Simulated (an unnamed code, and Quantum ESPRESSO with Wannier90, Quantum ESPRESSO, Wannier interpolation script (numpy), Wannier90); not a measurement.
# MnAu in the unnamed code and in Quantum ESPRESSO with Wannier90

Aim: run one cell of MnAu through two programs and see how far the Hall conductivities agree.

Main program and level: unnamed code, and Quantum ESPRESSO with Wannier90; PBEsol, plane waves, spinors with spin–orbit coupling; Wannier interpolation.

## (1) The starting structure

The structure is tetragonal, space group P4/mmm (No. 123). Conventional cell: a = 3.189 Å, b = 3.189 Å, c = 3.310 Å, α = 90.00°, β = 90.00°, γ = 90.00°. Mn has 8 Au at 2.80 Å nearest. Nearest to Au lie 8 Mn at 2.80 Å. Farther neighbours are not listed.

The cell is taken from the Materials Project. The cell comes from a database of computed structures and need not be a phase that has been made.

## (2) SCF on spinors, the unnamed code

Anomalous and spin Hall currents need spin–orbit coupling here, so the states are spinors from the start. The run fixes the density and the energy scale for the windows of the Wannier step. With the coupling on, the direction of the moments lowers the symmetry and decides which components may be finite. A path through the zone is solved too, as a test for the model.

Starting order: parallel moments, majority spin along (0.00, 0.00, 1.00).

The input, input.yaml:

```yaml
crystal:
  lattice:
    - [3.188725, 0.0, 0.0]
    - [0.0, 3.188725, 0.0]
    - [0.0, 0.0, 3.309863]
  atoms:
    - { symbol: Mn, position: [0.5, 0.5, 0.5], spin: 3.5, spin_axis: [0.0, 0.0, 1.0] }
    - { symbol: Au, position: [0.0, 0.0, 0.0] }
kpoints:
  mp_grid: { grid: [7, 7, 6] }
  band_path:
    path:
      - [0.0, 0.0, 0.0]
      - [0.0, 0.5, 0.0]
      - [0.5, 0.5, 0.0]
      - [0.0, 0.0, 0.0]
      - [0.0, 0.0, 0.5]
      - [0.0, 0.5, 0.5]
    npoints: 15
scf:
  occupations: { method: fermi_dirac, width: 0.05 }
  n_extra_bands: 20
  max_iter: 120
hamiltonian:
  xc: pbesol
  pseudopotentials: { kind: nc_fr }
magnetization:
  noncollinear: true
  spin_orbit: true
basis:
  ecutwfc: 1040.0
output:
  write_bands: true
  eigenvalues: true
checkpoint:
  write: ck
```

Launch:

```console
> dft run input.yaml --threads 2 --pin off --max-ram 6144MiB --backend cpu --events-out ev --progress --plain --runs-dir out
```

Numbers of over 12 decimals in the logs are rounded to 6 here.

Log:

```text
Warning: basis.ecutwfc = 1040 eV is below the records' recommended 1306.14654 eV, and the density's cutoff is lower with it unless basis.ecutrho_ratio is high enough to keep the records' density cutoff: compare with a run at a higher cutoff
scf.n_extra_bands = 20 over 34 filled bands (N_el = 34.0): the run solves 54 bands
Engine: dft, aarch64-unknown-linux-gnu
Pseudopotentials: kind: nc_fr
[...]
k-point 0: bands = [... 30 lower, 15.2210, 15.2932, 15.4586, 17.7423, 17.9006, 18.7528, 18.8114, 18.8584, ... 16 higher]
  k-point 1: bands = [... 30 lower, 14.8924, 15.1154, 15.1593, 17.5545, 17.7841, 18.3230, 18.4792, 18.7254, ... 16 higher]
  k-point 2: bands = [... 30 lower, 14.5100, 14.6743, 14.8399, 16.3514, 16.7471, 17.1599, 17.8127, 17.9254, ... 16 higher]
  k-point 39: bands = [... 30 lower, 14.8792, 15.3542, 15.7118, 16.1166, 19.0584, 19.0899, 19.4029, 20.2268, ... 16 higher]
[key lines of the parts left out:]
SCF converged after 12 iterations
Magnetization: |M| = 4.1768 μB,  M = (-0.0000, +0.0000, +4.1768) μB
Free energy (F): -6977.626344 eV
Fermi energy:    16.904410 eV
```

It took 59 s on 2 threads of Arm Neoverse V2, shared host; peak memory 0.72 GiB; 2 min of CPU time.

Numbers from this step:

* Fermi energy: 16.90 eV
* magnetization: 4.177 μB

The run ends ferromagnetic, in the typed pattern.

The cutoff lies under the one recommended for these potentials, to save time; total energies need not be converged at it.

## (3) Overlaps and projections

The dense sums are done on a tight-binding model made from this coarse mesh. The frozen window covers the Fermi energy, where the model has to be best; the outer window reaches high to give the trial orbitals states to project on.

Trial orbitals: Mn 4s, Mn 4p, Mn 3d, Au 6s, Au 6p and Au 5d (36 spinor functions). The windows are counted from the Fermi energy of the run before: outer to 37.9 eV above it, frozen to 3.0 eV.

input.yaml, the sections that differ from step 2:

```yaml
kpoints:
  mp_grid: { grid: [7, 7, 6] }
checkpoint:
  read: ck
  post_process_only: true
output:
  wannier:
    kmesh: [4, 4, 4]
    projections:
      - { species: Mn, l: s, shell: 4 }
      - { species: Mn, l: p, shell: 4 }
      - { species: Mn, l: d, shell: 3 }
      - { species: Au, l: s, shell: 6 }
      - { species: Au, l: p, shell: 6 }
      - { species: Au, l: d, shell: 5 }
    seedname: w
    disentanglement:
      window: [7.58, 54.79]
      frozen_window: [7.58, 19.9]
      conv_tol: 1.0e-07
      mix: 1.0
    minimise: true
    conv_tol: 1.0e-05
    max_iter: 1500
    write_tb: true
    ahc: { kmesh: [16, 16, 16], sigma_tolerance_s_per_cm: 10.0 }
# crystal, scf, hamiltonian, magnetization, basis: as in step 2
```

Log:

```text
[...]
Mn: the file doesn't list 4p, so it is added from the neutral free atom
Au: the file doesn't list 6p, so it is added from the neutral free atom
[...]
Crystal: 2 atoms, lattice volume = 33.655 Å³
Basis set: ecut = 1040 eV, 2557 PW (Γ)
Bands: 54, of which v1, the nominal top of the filled ones, is band 34 counted from 1 (33 counted from 0)
Symmetry: 8 space group operations + 8 with time reversal
[...]
WARN: <dir> 100 periodic images of 64 elements of H(R) lie 4.88e-4 to 1.95e-3 Å beyond their element's nearest image, near the 9.77e-4 Å window within which an element is shared among its images; whether they share it moves the interpolated H(k) by 3.0e-3 eV (Frobenius norm, root mean square over the Brillouin zone); at the model's own mesh points H(k) does not change
[key lines of the parts left out:]
Magnetization: |M| = 4.1768 μB,  M = (+0.0000, -0.0000, +4.1768) μB
Free energy (F): -6977.626344 eV
Fermi energy:    16.904410 eV
```

It took 3.7 min on 2 threads; peak memory 1.1 GiB; 7.4 min of CPU time.

Numbers from this step:

| Property | Result |
| --- | --- |
| gauge-invariant spread | 25.48 Å² |
| total spread | 31.40 Å² |
| line searches of the spread | 39 |
| subspace iterations | 44 |
| mean miss of frozen states between mesh points | 0.007552 eV |

The run warns that some states missed the solver's threshold; the test on the path below shows whether that reached the model.

## (4) Berry-phase sums

The Berry curvature peaks sharply where spin–orbit coupling splits states near the Fermi energy, so the sum is repeated on finer meshes, and a temperature smooths the occupation step.

A script picks the subspace from the projections, lowers the spread by a short descent, and takes spin and orbital operators from the orthonormalised projections. Pairs of states closer than 0.02 eV are damped in the spin and orbital sums (the key broadening serves the optics alone). Meshes are rounded to multiples of the Wannier mesh, and the results are averaged over the point group, which imposes its zeros and equalities. The tops of the windows are set anew from the energies on the Wannier mesh. Vectors are given as (σ_yz, σ_zx, σ_xy). The axis is that of the majority spin, which the programs print as a positive magnetization (up less down electrons); the magnetic moment of electrons points against their spin, so papers that count along it give the other sign.

The input, berry.in:

```
seed = w
model = projections
fermi_energy = 16.90441
temperature = 300
threads = 2
electrons = 18
moments = -0.000 0.000 3.687  0.000 0.000 0.122
meshes = 20 20 20  44 44 44  64 64 64
reduce_mesh = true
outer_window = 7.58 54.68
frozen_window = 7.58 19.90
subspace_iterations = 15
spread_steps = 150
start = atomic
broadening = 0.2
plane = -0.0 -0.5 -0.5  0 1 0  0 0 1
plane_points = 61
node_window = 0.2
node_mesh = 14
tight_binding_limit = true
bands_file = bands.tsv
path = 0 0 0  0 0.5 0  0.5 0.5 0  0 0 0  0 0 0.5  0 0.5 0.5
check_window = 1.5
```

Launch:

```console
> python berry.py berry.in
```

Log:

```text
Wannier interpolation of Berry-phase quantities

 bands 89, functions 36, k-points 64 (4 4 4), neighbours 6
 states in the outer window: 64 to 72; frozen: 20 to 25
 subspace: Omega_I = 25.4770 A^2 after 15 iterations; least singular value of the projections 8.61e-02; spread descent 40 steps; share on the trial orbitals 0.9875
 total spread 41.5183 A^2
   n      centre (A)                     spread (A^2)
   1    1.5944    1.5944    1.6549     1.4965
   2    1.5944    1.5944    1.6549     1.5031
   3    1.5944    1.5944    1.6549     1.7593
   4    1.5944    1.5944    1.6549     1.8661
   5    1.5944    1.5944    1.6549     1.7440
   6    1.5944    1.5944    1.6549     1.8208
[...]
sums are averaged over 16 operations of the point group (8 with time reversal)
 Fermi level of the model for 18 electrons at 300 K: 16.9313 eV (+27 meV from the typed one)

 bands on the path within 1.5 eV of the Fermi level: miss against the run's own, r.m.s. 9.7 meV, largest 50 meV (682 levels)
 model ready after 11 s

 anomalous Hall conductivity at the Fermi level (S/cm)
   mesh            T = 0: yz          zx          xy    |  T: yz          zx          xy       seconds   points summed
   20   20   20          0.0         0.0      -148.2  |         0.0         0.0      -116.5       9.6      8000
   44   44   44          0.0         0.0      -223.8  |         0.0         0.0      -166.8       9.5      8064
   64   64   64          0.0         0.0      -198.0  |         0.0         0.0      -211.4      30.5     25920
 mesh 20 20 20: spin Hall z:xy x:yz y:zx      46.4     297.6     -91.3; orbital     802.3    1020.1     737.8; Nernst   0.000   0.000   1.389
 mesh 44 44 44: spin Hall z:xy x:yz y:zx      74.8     218.5     -87.2; orbital     850.9     964.6     698.7; Nernst   0.000   0.000   0.609
 mesh 64 64 64: spin Hall z:xy x:yz y:zx      78.1     208.4     -90.5; orbital     784.4     956.3     684.3; Nernst   0.000   0.000   0.225
 without the off-diagonal position elements, mesh 44 44 44, at T:         0.0         0.0      -153.5
 largest part removed by the averaging on the shifted mesh 20 20 20 (noise of model and mesh): ahc 39, shc 69, ohc 113

 at the Fermi level, T = 300 K: states below 17.999, density of states 1.060 /eV a cell
 anomalous Nernst conductivity yz zx xy (A/(m K)):     0.000     0.000     0.225
 plasma energies xx yy zz (eV):    6.507    6.507    6.514
 spin moment of the model (muB):    0.000    0.000    4.173
 orbital moment about the atoms (muB):   0.0000   0.0000   0.0319
 spin Hall conductivity ((hbar/e) S/cm); rows current, columns field
   x         0.0        0.0        0.0
             0.0        0.0      208.4
             0.0       90.5        0.0
   y         0.0        0.0     -208.4
             0.0        0.0        0.0
           -90.5        0.0        0.0
   z         0.0       78.1        0.0
           -78.1        0.0        0.0
             0.0        0.0        0.0
 orbital (atom-centred) Hall conductivity ((hbar/e) S/cm); rows current, columns field
   x         0.0        0.0        0.0
             0.0        0.0      956.3
             0.0     -684.3        0.0
   y         0.0        0.0     -956.3
             0.0        0.0        0.0
           684.3        0.0        0.0
   z         0.0      784.4        0.0
          -784.4        0.0        0.0
             0.0        0.0        0.0
[...]
curvature map on 61 x 61 points: largest |Omega| x y z (A^2)        0.0       27.6       24.8

 touching points of neighbouring bands within 0.2 eV: 22 found (5 s; the search isn't exhaustive)
    k (fractional)              lower band  E-EF (eV)  Chern number
  -0.3360  -0.2137   0.5000       18       0.147 line or unresolved
  -0.2137  -0.3360   0.5000       18       0.147 line or unresolved
   0.3903  -0.3903   0.2322       18      -0.089 line or unresolved
  -0.3903   0.3903   0.2322       18      -0.089 line or unresolved
   0.3456  -0.3456   0.3188       17      -0.157 line or unresolved
  -0.3456   0.3456   0.3188       17      -0.157 line or unresolved
   0.3327   0.3327   0.3664       18      -0.015 line or unresolved
   0.3903   0.3903   0.2322       18      -0.089 line or unresolved
   0.2524   0.3046  -0.5000       18       0.196 line or unresolved
   0.3046   0.2524  -0.5000       18       0.196 line or unresolved
  -0.3327  -0.3327  -0.3664       18      -0.015 line or unresolved
   0.3327   0.3327  -0.3664       18      -0.015 line or unresolved
  -0.5000  -0.5000  -0.0528       19      -0.174       +1
   0.3327  -0.3327   0.3664       18      -0.015 line or unresolved
  -0.3327   0.3327   0.3664       18      -0.015 line or unresolved
   0.3903   0.3903  -0.2322       18      -0.089 line or unresolved
  -0.5000   0.5000   0.0528       19      -0.174       -1
  -0.3903  -0.3903  -0.2322       18      -0.089 line or unresolved
   0.4124  -0.4115   0.0000       19       0.078 line or unresolved
  -0.4115   0.4124   0.0000       19       0.078 line or unresolved
   0.3317  -0.2193   0.5000       18       0.157 line or unresolved
  -0.2193   0.3317  -0.5000       18       0.157 line or unresolved

 done after 75 s
```

It took 75 s on 2 threads; peak memory 0.34 GiB; 2.2 min of CPU time.

Counting electrons on the dense mesh moves the Fermi energy by +27 meV from the typed one; the mesh and smearing of the self-consistent run and the miss of the model all enter. All sums of the script use the moved value.

The model follows the run's bands within 1.5 eV of the Fermi energy to 9.7 meV r.m.s. and 50 meV at worst, inside the 50 and 400 meV that were set as limits.

On the meshes from coarse to fine the Hall conductivity along the spin axis at 300 K reads -117, -167 and -211 S/cm. The last step changes it by about 21 %, so the sum is not converged.

On the meshes from coarse to fine the spin Hall component z:xy at 300 K reads 46, 75 and 78 (hbar/e) S/cm. The last step changes it by about 4 %.

T = 300 K, mesh [64, 64, 64]. Table of anomalous Hall conductivity, xy by shift of the Fermi energy, zero at the neutral filling:

shift of the Fermi energy (eV), anomalous Hall conductivity, xy (S/cm) and a bar from the least value:
```
    -1.50         82 #################
    -1.35        547 #############################
    -1.20        568 ##############################
    -1.05        -32 ##############
    -0.95       -121 ############
    -0.80       -173 ##########
    -0.65       -220 #########
    -0.50       -219 #########
    -0.35       -219 #########
    -0.20       -285 #######
    -0.05       -194 ##########
     0.00       -211 #########
     0.05       -221 #########
     0.20       -227 #########
     0.35       -390 ####
     0.50       -557 
     0.65       -254 ########
     0.80       -145 ###########
     0.95        227 #####################
     1.05        162 ###################
     1.20         59 ################
     1.35        194 ####################
     1.50        275 ######################
```

T = 300 K, mesh [64, 64, 64]. Spin Hall conductivity, z:xy against shift of the Fermi energy, zero at the neutral filling:

shift of the Fermi energy (eV), spin Hall conductivity, z:xy ((hbar/e) S/cm) and a bar from the least value:
```
    -1.50        624 ##############################
    -1.35        548 ###########################
    -1.20        447 ######################
    -1.05        404 ####################
    -0.95        389 ####################
    -0.80        367 ###################
    -0.65        332 #################
    -0.50        274 ##############
    -0.35        240 #############
    -0.20        179 ##########
    -0.05         92 ######
     0.00         78 ######
     0.05         80 ######
     0.20        164 ##########
     0.35        257 ##############
     0.50        187 ###########
     0.65         68 #####
     0.80         -9 ##
     0.95         80 ######
     1.05         69 #####
     1.20         28 ####
     1.35         -2 ##
     1.50        -51
```

## (5) The state with spin–orbit coupling, Quantum ESPRESSO

The second program starts from the same cell and the same pattern of moments (typed as fractions of the valence charge, somewhat larger).

Starting order: parallel moments, majority spin along (0.00, 0.00, 1.00).

The input, scf.in:

```
&control
  calculation = 'scf', prefix = 'w', outdir = './tmp', pseudo_dir = './pseudo'
/
&system
  ibrav = 0, nat = 2, ntyp = 2
  ecutwfc = 82
  occupations = 'smearing', smearing = 'fd', degauss = 0.003675
  nbnd = 55
  noncolin = .true., lspinorb = .true.
  starting_magnetization(1) = 0.350, angle1(1) = 0.0000, angle2(1) = 0.0000
/
&electrons
  conv_thr = 1e-09, mixing_beta = 0.4, mixing_mode = 'plain', electron_maxstep = 100
/
CELL_PARAMETERS angstrom
 3.18872500 0.00000000 0.00000000
 0.00000000 3.18872500 0.00000000
 0.00000000 0.00000000 3.30986300
ATOMIC_SPECIES
 Mn 1.0 Mn.upf
 Au 1.0 Au.upf
ATOMIC_POSITIONS crystal
 Mn 0.50000000 0.50000000 0.50000000
 Au 0.00000000 0.00000000 0.00000000
K_POINTS automatic
 7 7 6 0 0 0
```

Launch:

```console
> OMP_NUM_THREADS=1 mpirun -n 2 pw.x -nk 2 -in scf.in > scf.out
```

Log:

```text
[excerpt: banner, timings and solver notes left out]
Program PWSCF v.7.5 starts
     bravais-lattice index     =            0
     lattice parameter (alat)  =       6.0258  a.u.
     unit-cell volume          =     227.1124 (a.u.)^3
     number of atoms/cell      =            2
     number of atomic types    =            2
     number of electrons       =        34.00
     number of Kohn-Sham states=           55
[...]
Called by *egterg:
     Called by h_psi:
     General routines
     Parallel routines
=------------------------------------------------------------------------------=
   JOB DONE.
=------------------------------------------------------------------------------=
=------------------------------------------------------------------------------=
   JOB DONE.
=------------------------------------------------------------------------------=
[key lines of the parts left out:]
total magnetization       =     0.00    -0.00     4.18 Bohr mag/cell
!    total energy              =    -512.85045576 Ry
the Fermi energy is    16.9046 ev
convergence has been achieved in  11 iterations
```

This step gave:

```
Fermi energy           : 16.90 eV
magnetization          : 0, 0, 4.18 μB
absolute magnetization : 4.31 μB
```

The run ends ferromagnetic, in the typed pattern.

## (6) Non-self-consistent run

This interface needs every point of a uniform mesh, without symmetry, and many empty states for the outer window.

The input, nscf.in:

```
&control
  calculation = 'nscf', prefix = 'w', outdir = './tmp', pseudo_dir = './pseudo', verbosity = 'low'
/
&system
  ibrav = 0, nat = 2, ntyp = 2
  ecutwfc = 82
  occupations = 'smearing', smearing = 'fd', degauss = 0.003675
  nbnd = 90
  noncolin = .true., lspinorb = .true.
  starting_magnetization(1) = 0.350, angle1(1) = 0.0000, angle2(1) = 0.0000
  nosym = .true., noinv = .true.
/
&electrons
  conv_thr = 1e-09, mixing_beta = 0.4, mixing_mode = 'plain', electron_maxstep = 100, diago_full_acc = .true.
/
CELL_PARAMETERS angstrom
 3.18872500 0.00000000 0.00000000
 0.00000000 3.18872500 0.00000000
 0.00000000 0.00000000 3.30986300
ATOMIC_SPECIES
 Mn 1.0 Mn.upf
 Au 1.0 Au.upf
ATOMIC_POSITIONS crystal
 Mn 0.50000000 0.50000000 0.50000000
 Au 0.00000000 0.00000000 0.00000000
K_POINTS crystal
64
 0.0000000000 0.0000000000 0.0000000000 0.01562500
 0.0000000000 0.0000000000 0.2500000000 0.01562500
 0.0000000000 0.0000000000 0.5000000000 0.01562500
 ... (the rest of the uniform mesh)
```

Launch:

```console
> OMP_NUM_THREADS=1 mpirun -n 2 pw.x -nk 2 -in nscf.in > nscf.out
```

Log:

```text
[excerpt: banner, timings and solver notes left out]
[banner, memory and clock lines left out]
     bravais-lattice index     =            0
     lattice parameter (alat)  =       6.0258  a.u.
     unit-cell volume          =     227.1124 (a.u.)^3
     number of atoms/cell      =            2
     number of atomic types    =            2
     number of electrons       =        34.00
     number of Kohn-Sham states=           90
     kinetic-energy cutoff     =      82.0000  Ry
     charge density cutoff     =     328.0000  Ry
[...]
36.8971  37.0691  39.6370  40.4611  41.9480  42.0758  42.6585  42.7809
    42.8667  43.1744  43.5993  43.9949  44.6176  45.1103  45.8627  46.5328
    49.0055  49.0780  49.5162  49.5684  53.0642  53.2629  53.7590  54.0694
    55.1931  55.4590  55.7090  56.0654  56.1663  56.8496  57.1816  57.5962
    57.6650  58.1105
     the Fermi energy is    17.0505 ev
     (compare with:    16.9046 eV, computed in scf)
     XML data file, pseudopotentials, collected wavefunctions
```

[end of part 1 of 2]

[Logs and program files are shortened in this print: banners, set-up blocks, solver, clock and traceback lines can be left out without a mark of their own.]

[Logs are printed without paths, hosts, clocks, repeated set-up lines and the standing remarks that a program may print on its own settings, such as how far it seeks lower states.]

[Hosts, paths, dates, database ids (printed as entryN), source tags and the programs' standing remarks are cut or masked in the printed files.]

[Where a cell is said to come from a database of computed structures, the database is the Materials Project.]

[Lattice constants of own cells that a recipe calls measured were typed without a cited source.]
